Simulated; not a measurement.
**Polarisability and absorbance of two-dimensional SiF4 (model structure)**

A sheet has no bulk dielectric constant, so the results for SiF4 (model structure) are given per area. The structure is a model built here, which may or may not match a known phase.

Method: DFT, PBE, plane-wave PAW, default files, scalar-relativistic, independent-particle optical response without local fields.

## Step 1: The starting structure

The cell holds 5 atoms: 1 Si and 4 F. Cell: a = 3.772 Å, b = 5.334 Å, c = 30.801 Å, α = 90.0°, β = 90.0°, γ = 45.0°. All Sn replaced by Si in a single layer of SnF4. Vacuum lies along c. The height across the vacuum is the one that the program set for its solve, not the one typed.

## Step 2: Relaxation

The structure was built or cut out here, so it is relaxed before any spectrum is computed.

This step: DFT, PBE, plane-wave PAW, default files, scalar-relativistic, relaxation.

input.yaml

```yaml
crystal:
  lattice:
    - [3.77190736, 0.0, 0.0]
    - [3.77190736, 3.77190736, 0.0]
    - [0.0, 0.0, 19.75882]
  atoms:
    - { symbol: Si, position: [0.0, 0.0, 0.5] }
    - { symbol: F, position: [0.5, 0.5, 0.5] }
    - { symbol: F, position: [0.5, 0.0, 0.5] }
    - { symbol: F, position: [0.0, 0.0, 0.58858629] }
    - { symbol: F, position: [0.0, 0.0, 0.41141371] }
  periodic: [true, true, false]
kpoints:
  mp_grid: { grid: [10, 10, 1] }
scf:
  occupations: { method: fermi_dirac, width: 0.05 }
hamiltonian:
  xc: pbe
  pseudopotentials: { kind: paw }
output:
  forces: true
  stress: true
relax:
  f_tol: 0.02
  max_steps: 50
  cell: {}
```

Command:

```
dft run input.yaml --threads 4 --pin off --max-ram 8192MiB --backend cpu --events-out ev --progress --plain --runs-dir out
```

Numbers of over 12 decimals in the logs are rounded to 6 here.

Output:

```text
Warning: crystal.periodic: the lattice vector that does not repeat stood 0.000° off the slab's normal, 19.759 Å along it as the deck builds it. The run solves the slab on a vector along the normal, 30.801 Å long, with every atom where it was (on the deck's vector they left 16.26 Å outside them, and the widest stretch free of ions among them is 1.75 Å). A fractional position that the run reports is one of the run's ce [...]
crystal.periodic: the lattice vector that does not repeat stood 0.000° off the slab's normal, 19.759 Å along it as the deck builds it. The run solves the slab on a vector along the normal, 30.801 Å long, with every atom where it was (on the deck's vector they left 16.26 Å outside them, and the widest stretch free of ions among them is 1.75 Å). A fractional position that the run reports is one of the run's cell, which [...]
Engine: dft, x86_64-unknown-linux-gnu
Pseudopotentials: kind: paw
Pseudopotential: Si, paw, valence charge 4, recommended cutoff 420 eV (normal), Si.paw
Pseudopotential: F, paw, valence charge 7, recommended cutoff 420 eV (normal), F.paw
Functional definition: PBE
  parameter kappa = 0.804
  parameter beta = 0.066725
  exchange = pbe_x(kappa = kappa, mu = beta*pi^2/3)
  correlation = pbe_c(beta = beta)
Crystal: 5 atoms, lattice volume = 438.221 Å³
Basis set: ecut = 420 eV, 8519 PW (Γ), exchange–correlation on 54×72×432 points (8 copies of the dense FFT grid, shifted against one another)
Bands: 21, of which v1, the nominal top of the filled ones, is band 16 counted from 1 (15 counted from 0)
Symmetry: 16 space group operations
Space group: P4/mmm (ITA 123), of the structure as read, at distance tolerance 7.6e-5 Å
k-points: 21 of 100
Non-local potential: Si, projectors of the file, l = 0: 2, l = 1: 2, l = 2: 2
Non-local potential: F, projectors of the file, l = 0: 2, l = 1: 2, l = 2: 1
PAW form: soft (Blöchl's): semilocal exchange-correlation on the pseudo side does not see the compensation charge
PAW one-centre angular grid: Si, 110 points (default); XC on 64 Gauss nodes
PAW one-centre angular grid: F, 110 points (default); XC on 64 Gauss nodes
Initial density: superposition of atomic densities (neutral atoms: chi_scale 0, normalization atom), corrected by the library's trained network
Initial wavefunctions: pseudopotential atomic-orbital guess
Functional: x = pbe(κ = 0.804, μ = 0.219515), c = pbe(β = 0.066725)
SCF iter   1: F=—  HF=-3871.932096 eV  |F-HF|=—  |Δ(HF+E_count)|=         —  Δρ=1.07e-3  dr2=2.28e-3  ethr=1.77e-3  ⟨swp⟩=9.5  Hψ=3214  notcnv=0
preconditioner: auto → Resta (q_TF=auto, 1.764 Å⁻¹)  ε∞=1.3  [insulator: Δε(μ)=4.454 eV  Ē_g=17.207 eV  σ=0.050 eV  W_gap=1.00  n_scr=36 (ndim 8)  ℏωp=10.0 eV  f_vac=0.829  D(μ)=0.00/eV (n_scr^D=0)  ε∞_Penn≈1.3  vacuum switching on, ρ_ref=2.1e-2 e/Å³]
SCF iter   2: F=—  HF=-3871.932964 eV  |F-HF|=—  |Δ(HF+E_count)|=   8.68e-4  Δρ=6.88e-4  dr2=8.72e-4  ethr=7.13e-6  ⟨swp⟩=3.6  Hψ=1316  notcnv=0  defer=20
SCF iter   3: F=—  HF=-3871.933394 eV  |F-HF|=—  |Δ(HF+E_count)|=   4.29e-4  Δρ=3.03e-4  dr2=1.90e-4  ethr=2.73e-6  ⟨swp⟩=2.4  Hψ=819  notcnv=0  defer=20
SCF iter   4: F=—  HF=-3871.933657 eV  |F-HF|=—  |Δ(HF+E_count)|=   2.63e-4  Δρ=9.23e-5  dr2=1.65e-5  ethr=5.94e-7  ⟨swp⟩=3.2  Hψ=813  notcnv=0  defer=20
SCF iter   5: F=—  HF=-3871.933843 eV  |F-HF|=—  |Δ(HF+E_count)|=   1.86e-4  Δρ=1.62e-5  dr2=5.35e-7  ethr=5.15e-8  ⟨swp⟩=2.7  Hψ=912  notcnv=0  defer=21
SCF iter   6: F=-3871.933845 eV  HF=-3871.933845 eV  |F-HF|=7.71e-8  |Δ(HF+E_count)|=   1.54e-6  Δρ=4.35e-6  dr2=4.01e-8  ethr=3.13e-10  ⟨swp⟩=6.9  Hψ=2124  notcnv=0
SCF 1 converged in 6 iterations: F = -3871.933845 eV  dr2 = 4.01e-8
  greatest PAW one-centre occupation: 0.932 electrons in one spin orbital (limit 2), on the F atom at site 4 (counted from 0), in its partial waves of l = 0
relax step   1: F+E_penalty+E_count = -3871.93384505 eV  Δ(F+E_penalty+E_count) = +0.000e0 eV  max|allowed force component| = 3.778e0 eV/Å  Δτ_max = 0.0000 Å  P = -5.361 N/m  Ω = 438.221 Å³  fix = [c, alpha, beta]  reactions: c +0.000 N/m  (6 SCF iters, dr2 threshold 1.00e-7 eV, accepted)
Crystal: 5 atoms, lattice volume = 424.506 Å³
Basis set: ecut = 420 eV, 8319 PW (Γ), exchange–correlation on 54×72×432 points (8 copies of the dense FFT grid, shifted against one another)
Initial density: handed on by an earlier stage of this run
Initial wavefunctions: those handed on with the density
iter 1 solved again at ethr=2.68e-4 eV; its pass at ethr=3.10e-3 eV (dr2=8.58e-2 eV) is discarded
SCF iter   1: F=—  HF=-3872.544337 eV  |F-HF|=—  |Δ(HF+E_count)|=         —  Δρ=7.88e-3  dr2=8.62e-2  ethr=2.68e-4  ⟨swp⟩=2.2  Hψ=2928  notcnv=0
preconditioner: auto → Resta (q_TF=auto, 1.773 Å⁻¹)  ε∞=1.3  [insulator: Δε(μ)=5.337 eV  Ē_g=17.918 eV  σ=0.050 eV  W_gap=1.00  n_scr=36 (ndim 8)  ℏωp=10.2 eV  f_vac=0.830  D(μ)=0.00/eV (n_scr^D=0)  ε∞_Penn≈1.3  vacuum switching on, ρ_ref=2.3e-2 e/Å³]
SCF iter   2: F=—  HF=-3872.518813 eV  |F-HF|=—  |Δ(HF+E_count)|=   2.55e-2  Δρ=3.03e-3  dr2=8.83e-3  ethr=2.68e-4  ⟨swp⟩=3.4  Hψ=929  notcnv=0
SCF iter   3: F=—  HF=-3872.519632 eV  |F-HF|=—  |Δ(HF+E_count)|=   8.19e-4  Δρ=1.37e-3  dr2=2.95e-3  ethr=2.76e-5  ⟨swp⟩=3.1  Hψ=944  notcnv=0
SCF iter   4: F=—  HF=-3872.519307 eV  |F-HF|=—  |Δ(HF+E_count)|=   3.25e-4  Δρ=5.36e-4  dr2=2.15e-4  ethr=9.21e-6  ⟨swp⟩=2.3  Hψ=763  notcnv=0
SCF iter   5: F=—  HF=-3872.519551 eV  |F-HF|=—  |Δ(HF+E_count)|=   2.43e-4  Δρ=1.60e-4  dr2=4.29e-5  ethr=6.73e-7  ⟨swp⟩=3.2  Hψ=1000  notcnv=0  defer=1
SCF iter   6: F=-3872.519546 eV  HF=-3872.519546 eV  |F-HF|=3.66e-8  |Δ(HF+E_count)|=   4.47e-6  Δρ=2.16e-5  dr2=4.32e-7  ethr=1.56e-9  ⟨swp⟩=6.0  Hψ=2665  notcnv=0
SCF 2 converged in 6 iterations: F = -3872.519546 eV  dr2 = 4.32e-7
relax step   2: F+E_penalty+E_count = -3872.51954621 eV  Δ(F+E_penalty+E_count) = -5.857e-1 eV  max|allowed force component| = 2.530e0 eV/Å  Δτ_max = 0.0703 Å  P = -3.583 N/m  Ω = 424.506 Å³  energy of the carried Pulay correction = +1.035e-2 eV  fix = [c, alpha, beta]  reactions: c +0.000 N/m  (6 SCF iters, dr2 threshold 5.00e-7 eV, accepted)
Crystal: 5 atoms, lattice volume = 412.682 Å³
Basis set: ecut = 420 eV, 8071 PW (Γ), exchange–correlation on 54×72×432 points (8 copies of the dense FFT grid, shifted against one another)
iter 1 solved again at ethr=2.98e-4 eV; its pass at ethr=3.10e-3 eV (dr2=9.55e-2 eV) is discarded
SCF iter   1: F=—  HF=-3872.855781 eV  |F-HF|=—  |Δ(HF+E_count)|=         —  Δρ=7.61e-3  dr2=9.61e-2  ethr=2.98e-4  ⟨swp⟩=2.1  Hψ=2852  notcnv=0
preconditioner: auto → Resta (q_TF=auto, 1.782 Å⁻¹)  ε∞=1.3  [insulator: Δε(μ)=6.294 eV  Ē_g=18.470 eV  σ=0.050 eV  W_gap=1.00  n_scr=36 (ndim 8)  ℏωp=10.3 eV  f_vac=0.832  D(μ)=0.00/eV (n_scr^D=0)  ε∞_Penn≈1.3  vacuum switching on, ρ_ref=2.5e-2 e/Å³]
SCF iter   2: F=—  HF=-3872.822924 eV  |F-HF|=—  |Δ(HF+E_count)|=   3.29e-2  Δρ=2.77e-3  dr2=8.26e-3  ethr=2.98e-4  ⟨swp⟩=3.3  Hψ=963  notcnv=0  defer=1
SCF iter   3: F=—  HF=-3872.822732 eV  |F-HF|=—  |Δ(HF+E_count)|=   1.91e-4  Δρ=1.19e-3  dr2=2.05e-3  ethr=2.58e-5  ⟨swp⟩=3.3  Hψ=989  notcnv=0  defer=1
SCF iter   4: F=—  HF=-3872.822504 eV  |F-HF|=—  |Δ(HF+E_count)|=   2.28e-4  Δρ=4.67e-4  dr2=1.55e-4  ethr=6.41e-6  ⟨swp⟩=2.1  Hψ=748  notcnv=0  defer=1
SCF iter   5: F=—  HF=-3872.822690 eV  |F-HF|=—  |Δ(HF+E_count)|=   1.85e-4  Δρ=1.42e-4  dr2=3.30e-5  ethr=4.85e-7  ⟨swp⟩=3.1  Hψ=976  notcnv=0  defer=1
SCF iter   6: F=-3872.822685 eV  HF=-3872.822685 eV  |F-HF|=5.19e-8  |Δ(HF+E_count)|=   4.24e-6  Δρ=1.76e-5  dr2=3.06e-7  ethr=1.56e-9  ⟨swp⟩=5.9  Hψ=2664  notcnv=0
SCF 3 converged in 6 iterations: F = -3872.822685 eV  dr2 = 3.06e-7
  greatest PAW one-centre occupation: 0.933 electrons in one spin orbital (limit 2), on the F atom at site 4 (counted from 0), in its partial waves of l = 0
relax step   3: F+E_penalty+E_count = -3872.82268538 eV  Δ(F+E_penalty+E_count) = -3.031e-1 eV  max|allowed force component| = 6.176e-1 eV/Å  Δτ_max = 0.0705 Å  P = -1.574 N/m  Ω = 412.682 Å³  energy of the carried Pulay correction = +1.954e-2 eV  fix = [c, alpha, beta]  reactions: c +0.000 N/m  (6 SCF iters, dr2 threshold 5.00e-7 eV, accepted)
[...]
relax step   4: F+E_penalty+E_count = -3872.85473138 eV  Δ(F+E_penalty+E_count) = -3.205e-2 eV  max|allowed force component| = 2.301e-1 eV/Å  Δτ_max = 0.0222 Å  P = -0.020 N/m  Ω = 403.294 Å³  energy of the carried Pulay correction = +2.702e-2 eV  fix = [c, alpha, beta]  reactions: c +0.000 N/m  (6 SCF iters, dr2 threshold 5.00e-7 eV, accepted)
[...]
relax step   5: F+E_penalty+E_count = -3872.85694255 eV  Δ(F+E_penalty+E_count) = -2.211e-3 eV  max|allowed force component| = 5.177e-3 eV/Å  Δτ_max = 0.0069 Å  P = +0.028 N/m  Ω = 402.463 Å³  energy of the carried Pulay correction = +2.769e-2 eV  fix = [c, alpha, beta]  reactions: c +0.000 N/m  (5 SCF iters, dr2 threshold 5.00e-7 eV, accepted)
[...]
relax step   6: F+E_penalty+E_count = -3872.84344828 eV  Δ(F+E_penalty+E_count) = +1.349e-2 eV  max|allowed force component| = 8.777e-3 eV/Å  Δτ_max = 0.0000 Å  P = -0.302 N/m  Ω = 402.463 Å³  fix = [c, alpha, beta]  reactions: c +0.000 N/m  stress off target by 3.02e-1 N/m on what of the cell is left free  SCF on the basis re-selected at this cell (its energy is not comparable with the rows above)  (7 SCF iters)
[...]
relax step   7: F+E_penalty+E_count = -3872.84550280 eV  Δ(F+E_penalty+E_count) = -2.055e-3 eV  max|allowed force component| = 1.072e-3 eV/Å  Δτ_max = 0.0004 Å  P = +0.006 N/m  Ω = 400.503 Å³  energy of the carried Pulay correction = +1.467e-3 eV  fix = [c, alpha, beta]  reactions: c +0.000 N/m  (6 SCF iters, dr2 threshold 1.25e-7 eV, accepted)
iter 1 solved again at ethr=3.21e-7 eV; its pass at ethr=3.10e-3 eV (dr2=1.03e-4 eV) is discarded
SCF iter   1: F=—  HF=-3872.844362 eV  |F-HF|=—  |Δ(HF+E_count)|=         —  Δρ=2.16e-5  dr2=2.52e-7  ethr=3.21e-7  ⟨swp⟩=4.8  Hψ=5002  notcnv=0
preconditioner: auto → Resta (q_TF=auto, 1.791 Å⁻¹)  ε∞=1.3  [insulator: Δε(μ)=6.788 eV  Ē_g=18.664 eV  σ=0.050 eV  W_gap=1.00  n_scr=36 (ndim 8)  ℏωp=10.5 eV  f_vac=0.833  D(μ)=0.00/eV (n_scr^D=0)  ε∞_Penn≈1.3  vacuum switching on, ρ_ref=2.5e-2 e/Å³]
SCF iter   2: F=—  HF=-3872.844183 eV  |F-HF|=—  |Δ(HF+E_count)|=   1.79e-4  Δρ=9.37e-6  dr2=6.40e-8  ethr=7.86e-10  ⟨swp⟩=3.5  Hψ=1090  notcnv=0
SCF iter   3: F=—  HF=-3872.844183 eV  |F-HF|=—  |Δ(HF+E_count)|=   4.35e-8  Δρ=3.71e-6  dr2=1.39e-8  ethr=2.00e-10  ⟨swp⟩=2.3  Hψ=761  notcnv=0
SCF iter   4: F=—  HF=-3872.844183 eV  |F-HF|=—  |Δ(HF+E_count)|=   1.01e-9  Δρ=6.45e-7  dr2=9.02e-10  ethr=4.36e-11  ⟨swp⟩=2.8  Hψ=872  notcnv=0
SCF iter   5: F=—  HF=-3872.844183 eV  |F-HF|=—  |Δ(HF+E_count)|=  1.25e-10  Δρ=1.88e-7  dr2=3.72e-11  ethr=2.82e-12  ⟨swp⟩=2.8  Hψ=834  notcnv=0
SCF iter   6: F=-3872.844183 eV  HF=-3872.844183 eV  |F-HF|=2.55e-11  |Δ(HF+E_count)|=  3.59e-11  Δρ=7.46e-8  dr2=5.74e-12  ethr=1.00e-12  ⟨swp⟩=8.5  Hψ=2633  notcnv=0
SCF 8 converged in 6 iterations: F = -3872.844183 eV  dr2 = 5.74e-12
relax step   8: F+E_penalty+E_count = -3872.84418287 eV  Δ(F+E_penalty+E_count) = +1.320e-3 eV  max|allowed force component| = 1.359e-3 eV/Å  Δτ_max = 0.0000 Å  P = -0.015 N/m  Ω = 400.503 Å³  fix = [c, alpha, beta]  reactions: c +0.000 N/m  stress off target by 1.46e-2 N/m on what of the cell is left free  SCF on the basis re-selected at this cell (its energy is not comparable with the rows above)  (6 SCF iters)
basis re-selected at this cell: Δ(F+E_penalty+E_count) = +1.320e-3 eV, ΔP = -0.020 N/m vs the last step (what re-selecting the basis moved, of the pressure what is left beyond the Pulay correction that the steps carried, after the strain that the cell walked since its last selection, with what the two solves' SCF thresholds leave and, on support functions, any second-order correction that the steps lacked; it is no m [...]
SCF converged after 6 iterations
Free energy (F): -3872.844183 eV
Harris-Foulkes:  -3872.844183 eV  (|F-HF|=2.55e-11)
Internal energy: -3872.844183 eV  (E = F + TS)
E sigma→0 (E₀):  -3872.844183 eV
Fermi energy:    -7.181044 eV
--- Per-component energies (eV) ---
  E_band       = -576.544752
  E_kinetic    = 875.087160
  E_local      = -48432.123868  (includes V_loc(G=0)·N_el)
  E_nonlocal   = 314.878784
  E_hartree    = 23695.050187
  E_xc         = -374.208951
  E_vxc        = -456.052578  (∫ρ·V_xc dr)
  E_paw        = -1316.153897  (= ΣΔE_a)
  E_vpaw       = -268.442987  (= ΣTr[D̂ρ^β])
  E_aug_tail   = 0.008249  (compensation charges beyond the density's cutoff)
  E_ewald      = 21364.618152
  E_smearing   = -0.000000  (= −TS)
  E_closure    = -0.000000  (closes the sum)
  Σ components = -3872.844183   (vs F -3872.844183, Δ=0.00e0)
--- Forces (eV/Å), atoms counted from 1 ---
  atom   1  Si     0.00000000     0.00000000     0.00000000
  atom   2  F      0.00000000     0.00000000     0.00000000
  atom   3  F     -0.00000000    -0.00000000     0.00000000
  atom   4  F     -0.00000000     0.00000000    -0.00135948
  atom   5  F     -0.00000000     0.00000000     0.00135948
  max |Σ_I F_I| component: 8.14e-28 eV/Å
--- 2D stress c σ (N/m, compression-positive) ---
       -0.014586       0.000000       0.000000
        0.000000      -0.014586       0.000000
        0.000000       0.000000       0.000000
  P = ½ c Tr σ = -0.0146 N/m
--- Relaxed structure (6 steps of the walk, 6 accepted, 2 SCFs on fresh bases) ---
  F+E_penalty+E_count = -3872.84418287 eV   max|allowed force component| = 1.359e-3 eV/Å   (the final SCF, on the basis selected at the relaxed cell)
  cell:  # Å, volume = 400.5029 Å³
    - [3.605930, 0, 0.0]
    - [3.605930, 3.605930, 0.0]
    - [0.0, 0.0, 30.801442]
  atoms:
    - { symbol: Si, position: [0, 0, 0.320745] }
    - { symbol: F, position: [0.5, 0.5, 0.320745] }
    - { symbol: F, position: [0.5, 0, 0.320745] }
    - { symbol: F, position: [0, 0, 0.372519] }
    - { symbol: F, position: [0, 0, 0.268971] }
```

Run time: 13 s. Hardware: 4 threads of Intel Xeon 6975P-C (Granite Rapids), shared host; peak memory 0.82 GiB; 47 s of CPU time.

With the open boundary the program solves in a cell lengthened to 30.8 Å along the normal; volumes below are of that cell.

Relaxation path:

```tsv
step	energy less that of the first step (eV)	largest force component (eV/Å)	volume (Å³)
1	0.0000	3.7779	438.22
2	-0.5857	2.5304	424.51
3	-0.8888	0.6176	412.68
4	-0.9209	0.2301	403.29
5	-0.9231	0.0052	402.46
6*	-0.9096	0.0088	402.46
7	-0.9117	0.0011	400.50
8*	-0.9103	0.0014	400.50
```

Relaxation steps marked * repeat the geometry before them on a plane-wave basis chosen anew for their cell, so energy and pressure can jump there.

Forces are held to the 16 operations that the run works with; a distortion that breaks them can't arise in this run.

```tsv
cell as run	before	after	change
a (Å)	3.772	3.606	-4.4 %
b (Å)	5.334	5.100	-4.4 %
```

The atoms that moved most (Å, along periodic axes as changes of fractional coordinates times the final cell, across vacuum about the mean position):

```tsv
atom	dx	dy	dz	length
F4	0.000	0.000	-0.156	0.156
F5	0.000	0.000	0.156	0.156
```

Final coordinates:

```cif
data_structure
_symmetry_space_group_name_H-M 'P 1'
_symmetry_Int_Tables_number 1
_cell_length_a 3.6059
_cell_length_b 5.0996
_cell_length_c 30.8014
_cell_angle_alpha 90.000
_cell_angle_beta 90.000
_cell_angle_gamma 45.000
_cell_volume 400.50
loop_
_atom_site_label
_atom_site_type_symbol
_atom_site_fract_x
_atom_site_fract_y
_atom_site_fract_z
_atom_site_occupancy
Si1 Si 0.00000 0.00000 0.32075 1
F2 F 0.50000 0.50000 0.32075 1
F3 F 0.50000 0.00000 0.32075 1
F4 F 0.00000 0.00000 0.37252 1
F5 F 0.00000 0.00000 0.26897 1
```

The relaxation ends with a largest force component of 0.0014 eV/Å.

## Step 3: Ground state and bands

First the ground state: is it a metal or has it a gap?

This step: DFT, PBE, plane-wave PAW, default files, scalar-relativistic, ground state.

The cell differs from the one that the last finished run ended in (c 30.801 → 18.190 Å).

input.yaml

```yaml
crystal:
  lattice:
    - [3.6059301811, 0.0, 0.0]
    - [3.6059301811, 3.6059301811, 0.0]
    - [0.0, 0.0, 18.19]
  atoms:
    - { symbol: Si, position: [0.0, 0.0, 0.5] }
    - { symbol: F, position: [0.5, 0.5, 0.5] }
    - { symbol: F, position: [0.5, 0.0, 0.5] }
    - { symbol: F, position: [0.0, 0.0, 0.5876694893] }
    - { symbol: F, position: [0.0, 0.0, 0.4123305107] }
kpoints:
  mp_grid: { grid: [10, 10, 1] }
  band_path:
    path: [[0.5, 0.0, 0.0], [0.0, 0.0, 0.0], [0.5, 0.5, 0.0], [0.5, 0.0, 0.0]]
    npoints: 20
scf:
  occupations: { method: fermi_dirac, width: 0.05 }
  n_extra_bands: 9
hamiltonian:
  xc: pbe
  pseudopotentials: { kind: paw }
output:
  forces: true
  stress: true
  populations: true
  write_bands: true
```

Output:

```text
[...]
Crystal: 5 atoms, lattice volume = 236.520 Å³
Basis set: ecut = 420 eV, 4581 PW (Γ), exchange–correlation on 50×72×250 points (8 copies of the dense FFT grid, shifted against one another)
Bands: 25, of which v1, the nominal top of the filled ones, is band 16 counted from 1 (15 counted from 0)
Symmetry: 16 space group operations
[...]
k-points: 21 of 100
[...]
SCF iter   1: F=—  HF=-3872.843968 eV  |F-HF|=—  |Δ(HF+E_count)|=         —  Δρ=1.82e-3  dr2=5.89e-3  ethr=1.77e-3  ⟨swp⟩=7.1  Hψ=3113  notcnv=0  defer=23
[...]
SCF iter   6: F=-3872.844189 eV  HF=-3872.844189 eV  |F-HF|=3.36e-8  |Δ(HF+E_count)|=   2.35e-6  Δρ=4.18e-6  dr2=1.95e-8  ethr=3.13e-10  ⟨swp⟩=15.3  Hψ=3551  notcnv=0
SCF 1 converged in 6 iterations: F = -3872.844189 eV  dr2 = 1.95e-8
[...]
NSCF: frozen V_eff on 61 k-points
SCF converged after 6 iterations
Free energy (F): -3872.844189 eV
[...]
Internal energy: -3872.844189 eV  (E = F + TS)
E sigma→0 (E₀):  -3872.844189 eV
Fermi energy:    -4.461070 eV
[...]
--- Forces (eV/Å), atoms counted from 1 ---
  atom   1  Si     0.00000000     0.00000000     0.00000000
  atom   2  F     -0.00000000     0.00000000     0.00000000
  atom   3  F      0.00000000    -0.00000000     0.00000000
  atom   4  F      0.00000000     0.00000000    -0.00121592
  atom   5  F      0.00000000     0.00000000     0.00121592
  max |Σ_I F_I| component: 4.58e-29 eV/Å
--- Stress (GPa, compression-positive) ---
       -0.008082       0.000000       0.000000
        0.000000      -0.008082       0.000000
        0.000000       0.000000      -0.003187
  P = ⅓ Tr σ = -0.0064 GPa (-0.064 kbar)
--- Band table (eV; the first three rows and the last of 21) ---
  k-point 0: bands = [... 12 lower, -8.8968, -8.8968, -8.2618, -8.2618, -1.1486, 2.0910, 2.1733, 2.9803, ... 5 higher]
  k-point 1: bands = [... 12 lower, -8.8934, -8.7074, -8.3256, -8.2612, -0.9689, 2.1995, 2.2827, 3.0975, ... 5 higher]
  k-point 2: bands = [... 12 lower, -8.8842, -8.4845, -8.4021, -8.2593, -0.4641, 2.5262, 2.6090, 3.4452, ... 5 higher]
  k-point 20: bands = [... 12 lower, -9.0810, -9.0810, -7.9369, -7.9369, 2.9641, 2.9641, 4.4886, 5.4640, ... 5 higher]
--- Löwdin populations: 5 sites ---
  site symbol       q [e]
     0     Si      2.0322
     1      F      7.4029
     2      F      7.4029
     3      F      7.4454
     4      F      7.4454
  spilling = 0.008472 (of n_electrons = 32.000000)
```

Wall time 2 s (4 threads); peak memory 0.64 GiB; 7.4 s of CPU time.

In the SCF lines HF is the Harris–Foulkes energy and dr2 the Hartree energy of the density residual, in eV; the loop may stop once dr2 is under the threshold and the program's other checks hold. Hψ counts applications of the Hamiltonian.

Read-outs, printed or worked out from the files:

- free energy: -3872.8442 eV
- Fermi energy: -4.461 eV
- gap by band count: 6.788 eV
- electrons: 32
- symmetry operations: 16
- gap on the k-mesh: 6.788 eV
- gap on the path: 6.788 eV
- least direct gap on the path: 7.113 eV

There is a gap, 6.79 eV on the path, so no carriers' term is needed.

Electronic bands along the path, in eV, zero at the Fermi level; v1 is the highest filled band, c1 the lowest empty one:

```tsv
point	v4	v3	v2	v1	c1	c2	c3	c4
M	-4.62	-4.62	-3.48	-3.48	7.42	7.42	8.95	9.93
halfway	-4.19	-4.08	-3.80	-3.79	5.09	7.88	7.94	8.86
Γ	-4.44	-4.44	-3.80	-3.80	3.31	6.55	6.63	7.44
halfway	-4.42	-4.12	-3.81	-3.80	4.35	7.23	7.31	8.16
X	-4.41	-4.40	-3.79	-3.50	6.09	8.03	9.00	9.08
halfway	-4.43	-4.15	-3.79	-3.49	6.59	7.78	9.30	9.47
M	-4.62	-4.62	-3.48	-3.48	7.42	7.42	8.95	9.93
```

(Continued in part 2 of 2.)

[Logs are printed without paths, hosts, clocks, repeated set-up lines and the standing remarks that a program may print on its own settings, such as how far it seeks lower states.]

[Hosts, paths, dates, database ids (printed as entryN), source tags and the programs' standing remarks are cut or masked in the printed files.]
